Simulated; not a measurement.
# GaP (F-43m) under biaxial strain in the (111) plane, part 3 of 3

Aim: how do the optical modes of GaP (F-43m) shift and split under this strain?

DFT PBE, scalar-relativistic, plane waves, PAW; PAW set soft_1.

So far, gap on the k-mesh (eV): step 2 (bringing the structure to rest) 1.58; step 3 (tight relaxation) 1.58; step 4 (zone-centre response at rest) 1.58; step 5 (a member of the series: biaxial strain of +4 % in the (111) plane) 0.752. Also mean static dielectric tensor (ions relaxed, fixed cell): step 4 12.9; step 6 (strain 4 %) 14.3.

**7. Relaxation of a member: biaxial strain of -4 % in the (111) plane**

The cell takes a biaxial strain of -4 % in the (111) plane. The strained lengths are held, while the rest of the cell and the atoms relax.

input.yaml

```yaml
crystal:
  lattice:
    - [0.0978614797, 2.7409910142, 2.7409910142]
    - [2.7409910142, 0.0978614797, 2.7409910142]
    - [2.7409910142, 2.7409910142, 0.0978614797]
  atoms:
    - { symbol: P, position: [0.7520455368, 0.7520455368, 0.7520455368] }
    - { symbol: Ga, position: [-0.0020455368, -0.0020455368, -0.0020455368] }
  conventional_axes: [[-1, 1, 0], [0, -1, 1], [1, 1, 1]]
kpoints:
  mp_grid: { grid: [12, 12, 12] }
hamiltonian:
  xc: pbe
  pseudopotentials: { kind: paw, paw: { folder: soft_1 } }
scf:
  occupations: { method: fixed }
output:
  forces: true
  stress: true
  eigenvalues: true
relax:
  adjacent_minimum: "off"
  f_tol: 0.001
  max_steps: 60
  cell: { stress_tol: 0.01, fix: [a, b, gamma] }
```

Run with:

```
dft run input.yaml --threads 4 --pin off --max-ram 10240MiB --backend cpu --events-out ev --progress --plain --runs-dir out
```

Numbers of over 12 decimals in the logs are rounded to 6 here.

Log:

```text
[...]
Crystal: 2 atoms, lattice volume = 38.982 Å³
Basis set: ecut = 420 eV, 761 PW (Γ), exchange–correlation on 54×54×54 points (8 copies of the dense FFT grid, shifted against one another)
Bands: 13, of which v1, the nominal top of the filled ones, is band 9 counted from 1 (8 counted from 0)
Symmetry: 6 space group operations
[...]
k-points: 189 of 1728 (time reversal used)
[...]
k-point 188: bands = [... 5 lower, -3.3258, 0.5410, 6.6494, 6.6494, 9.8939, 12.5139, 12.5139, 16.0726]
--- Relaxed structure (4 steps of the walk, 4 accepted, 1 SCFs on fresh bases) ---
[...]
cell:  # Å, volume = 39.1658 Å³
    - [0.106654, 2.749784, 2.749784]
    - [2.749784, 0.106654, 2.749784]
    - [2.749784, 2.749784, 0.106654]
  atoms:
    - { symbol: P, position: [0.752814, 0.752814, 0.752814] }
    - { symbol: Ga, position: [-0.0028136, -0.0028136, -0.0028136] }
[key lines of the parts left out:]
SCF converged after 7 iterations
Free energy (F): -4539.481874 eV
Fermi energy:    7.683476 eV
P = ⅓ Tr σ = 5.6528 GPa (56.528 kbar)
```

Run time: 16 s. Hardware: 4 threads of Arm Neoverse V1, shared host; peak memory 0.44 GiB.

Step by step:

```
step  energy less that of the first step (eV)  largest force component (eV/Å)  pressure (GPa)  volume (Å³)
   1                                   0.0000                          0.0691            6.21        38.98
   2                                  -0.0011                          0.0225            5.71        39.15
   3                                  -0.0012                          0.0024            5.64        39.17
   4                                  -0.0012                          0.0001            5.65        39.17
  5*                                  -0.0012                          0.0001            5.65        39.17
```

Relaxation steps marked * repeat the geometry before them on a plane-wave basis chosen anew for their cell, so energy and pressure can jump there.

Forces are held to the 6 operations that the run works with; a distortion that breaks them can't arise in this run.

```
conventional cell, symmetrised  before  after  change
                         a (Å)   3.738  3.738  +0.0 %
                         b (Å)   3.738  3.738  +0.0 %
                         c (Å)   9.665  9.710  +0.5 %
              volume (Å³/atom)   19.49  19.58  +0.5 %
```

The relaxed structure:

```xyz
2
Lattice="0.1067 2.7498 2.7498 2.7498 0.1067 2.7498 2.7498 2.7498 0.1067" Properties=species:S:1:pos:R:3 pbc="T T T"
P     4.2204    4.2204    4.2204
Ga   -0.0158   -0.0158   -0.0158
```

Numbers from this step:

```
pressure          : 5.653 GPa
gap on the k-mesh : 1.156 eV
volume per atom   : 19.58 Å³
```

The largest force component left is 0.066 meV/Å.

Between step 5 and this run (strain -4 %) the value for the gap on the k-mesh moves from 0.752 eV to 1.16 eV.

**8. Zone-centre modes of the member: biaxial strain of -4 % in the (111) plane**

The zone-centre modes follow for biaxial strain of -4 % in the (111) plane, with the response to a field.

input.yaml, the sections that differ from step 7:

```yaml
crystal:
  lattice:
    - [0.1066543385, 2.749783873, 2.749783873]
    - [2.749783873, 0.1066543385, 2.749783873]
    - [2.749783873, 2.749783873, 0.1066543385]
  atoms:
    - { symbol: P, position: [0.7528135978, 0.7528135978, 0.7528135978] }
    - { symbol: Ga, position: [-0.0028135978, -0.0028135978, -0.0028135978] }
output:
  eigenvalues: true
phonons:
  method: dfpt
  dielectric: true
  rigid_motions: translations
# kpoints, hamiltonian, scf: as in step 7
# relax: removed
```

Log:

```text
[...]
Crystal: 2 atoms, lattice volume = 39.166 Å³
Basis set: ecut = 420 eV, 761 PW (Γ), exchange–correlation on 54×54×54 points (8 copies of the dense FFT grid, shifted against one another)
Bands: 13, of which v1, the nominal top of the filled ones, is band 9 counted from 1 (8 counted from 0)
Symmetry: 6 space group operations
k-points: 476 of 1728 (irreducible under 2 space group operations, time reversal used)
[...]
optical modes at Γ + LO–TO along q̂ = [1.0000, 0.0000, 0.0000]:
      ω (cm⁻¹)  modes    IR ((D/Å)²/amu)
[...]
optical modes at Γ + LO–TO along q̂ = [0.0000, 1.0000, 0.0000]:
      ω (cm⁻¹)  modes    IR ((D/Å)²/amu)
[...]
403.80      1             4.6797
  optical modes at Γ + LO–TO along q̂ = [0.0000, 0.0000, 1.0000]:
      ω (cm⁻¹)  modes    IR ((D/Å)²/amu)
        365.41      1             5.2144
        375.26      1             4.4684
        403.80      1             4.6797
[key lines of the parts left out:]
SCF converged after 9 iterations
Free energy (F): -4539.481874 eV
Fermi energy:    7.683476 eV
```

Elapsed: 50 s, on 4 threads; peak memory 1.1 GiB.

Numbers from this step:

```
sum-rule residual before enforcement                    : 1.66e-4 eV/Å²
miss of the charge sum rule                             : 0.004524 e
estimated error of the dielectric tensor                : 0.04525
estimated error of the Born charges                     : 0.02054 e
highest optical mode at the zone centre (no LO-TO term) : 375.3 cm⁻¹
lowest optical zone-centre mode                         : 361.2 cm⁻¹
mean high-frequency dielectric constant                 : 10.32
largest Born charge (third of the trace)                : -2.107 e
mean static dielectric constant                         : 12.23
top of the zone-centre spectrum with the field          : 403.8 cm⁻¹
```

Without the LO-TO term. Patterns of degenerate modes are one choice out of their space. The modes at Γ (shares of kinetic energy by element, %):

```
mode  frequency (cm⁻¹)  symmetry  P %  Ga %
   1               0.0  acoustic   31    69
   2               0.0  acoustic   31    69
   3               0.0  acoustic   31    69
   4             361.2        A1   69    31
   5             375.3         E   69    31
   6             375.3         E   69    31
```

Transverse modes. Lines of the infrared spectrum (strongest = 100):

```
position (cm⁻¹)  label  relative intensity
            361     A1                  61
            375      E                 100
```

Without the LO-TO term the lowest optical mode is real, 361 cm⁻¹, and the highest lies at 375.3 cm⁻¹.

The log warns of the k mesh: “the force constants stand on the 12×12×12 k-mesh, whose period is 13.14 times the interband length at k = (0.0000, 0.0000, 0.0000), direct gap 1.653 eV, under 14: take them and everything formed from them as unconverged”. So the frequencies of this run count as unconverged too.

**9. The series together**

The members are set side by side, also those not shown above.

Stress is positive in compression; energies are extrapolated to zero smearing, and E0 is that at rest; the axis is the normal of the plane; the edges not held and the atoms are relaxed in each cell. State of the crystal along the series:

```
strain (%)  in-plane stress (GPa)  free strain along [111] (%)  E - E0 (meV/atom)  gap on mesh (eV)  ε∞ along the axis  ε∞ across the axis, mean  ε0 along the axis  ε0 across the axis, mean  largest Born charge in size, a third of the trace (e)
        -4                   8.48                        1.811              41.53             1.156              10.92                     10.02              13.19                     11.75                                                  2.107
        -3                  6.142                        1.332               22.9             1.326              10.79                     10.12              13.05                     11.95                                                  2.127
        -2                   3.95                       0.8711               9.97             1.477              10.69                     10.25              12.95                      12.2                                                  2.148
        -1                  1.904                        0.428              2.445             1.546              10.62                     10.42              12.87                      12.5                                                  2.171
         0               0.006546                            0                  0             1.578              10.62                     10.62              12.85                     12.85                                                  2.196
         1                 -1.747                      -0.4021               2.31             1.342              10.62                     10.87              12.82                     13.28                                                  2.222
         2                 -3.353                      -0.7888              9.046             1.123              10.67                     11.16              12.84                     13.78                                                  2.251
         3                 -4.817                       -1.158              19.88            0.9258              10.76                     11.49              12.89                     14.36                                                  2.281
         4                  -6.14                       -1.511              34.49            0.7521               10.9                     11.88              12.99                     15.02                                                  2.313
```

Without the LO-TO term; optical modes are counted from below at rest and tracked from member to member by their patterns, and modes that stay within 0.3 cm⁻¹ of each other stand once; labels, where given, are those at rest; the edges not held and the atoms are relaxed in each cell. Optical modes along the series:

```
strain (%)  optical mode 1 T2, doublet (cm⁻¹)  optical mode 2 T2, singlet (cm⁻¹)
        -4                              375.3                              361.2
        -3                              368.3                              356.1
        -2                              360.9                              351.7
        -1                              352.9                              347.9
         0                              344.6                              344.6
         1                              335.9                              341.9
         2                              326.8                              339.6
         3                              317.5                              337.7
         4                                308                              336.2
```

Value and slope at zero strain of a cubic (a lower polynomial where under five rows exist) through the rows within 2 % of rest. Slopes at rest:

```
                      mode  frequency (cm⁻¹)  shift per percent of strain (cm⁻¹)  shift per GPa of compressive stress (cm⁻¹)
optical mode 1 T2, doublet             344.6                               -8.55                                        4.68
optical mode 2 T2, singlet             344.6                               -2.99                                        1.64
```

**10. Summary of results**

* members: 9
* highest optical mode at the zone centre (no LO-TO term), at rest: 344.6 cm⁻¹
* biaxial modulus in the (111) plane: 182 GPa
* optical mode 1 T2, doublet, shift per percent: -8.55 cm⁻¹
* optical mode 2 T2, singlet, shift per percent: -2.99 cm⁻¹

What this shows: The stress changes by 1.82 GPa for each percent, a biaxial modulus of 182 GPa in the (111) plane. For each percent the free edge responds with -0.42 %. The strain lowers the symmetry: the level at 344.6 cm⁻¹ splits, into 375.3 and 361.2 cm⁻¹ at -4 %. The fastest shift in the table of slopes is -8.6 cm⁻¹ for each percent (optical mode 1 T2, doublet), or 4.7 cm⁻¹ for each GPa of compressive stress. For small strain, the measured shift of a line that Raman or infrared light can see, divided by its slope, estimates the stress, if the state of stress is of this kind. For infrared-active modes these slopes hold for the transverse lines; longitudinal ones carry the field and shift otherwise. With the field response the log warns that the k mesh is coarse for the force constants too, so the frequencies are to be taken as unconverged. These are harmonic frequencies at zero temperature: anharmonic shifts, linewidths and thermal expansion are left out. Only the zone centre was solved, so an instability at another wavevector cannot show here.

[Logs are printed without paths, hosts, clocks, repeated set-up lines and the standing remarks that a program may print on its own settings, such as how far it seeks lower states.]

[Hosts, paths, dates, database ids (printed as entryN), source tags and the programs' standing remarks are cut or masked in the printed files.]
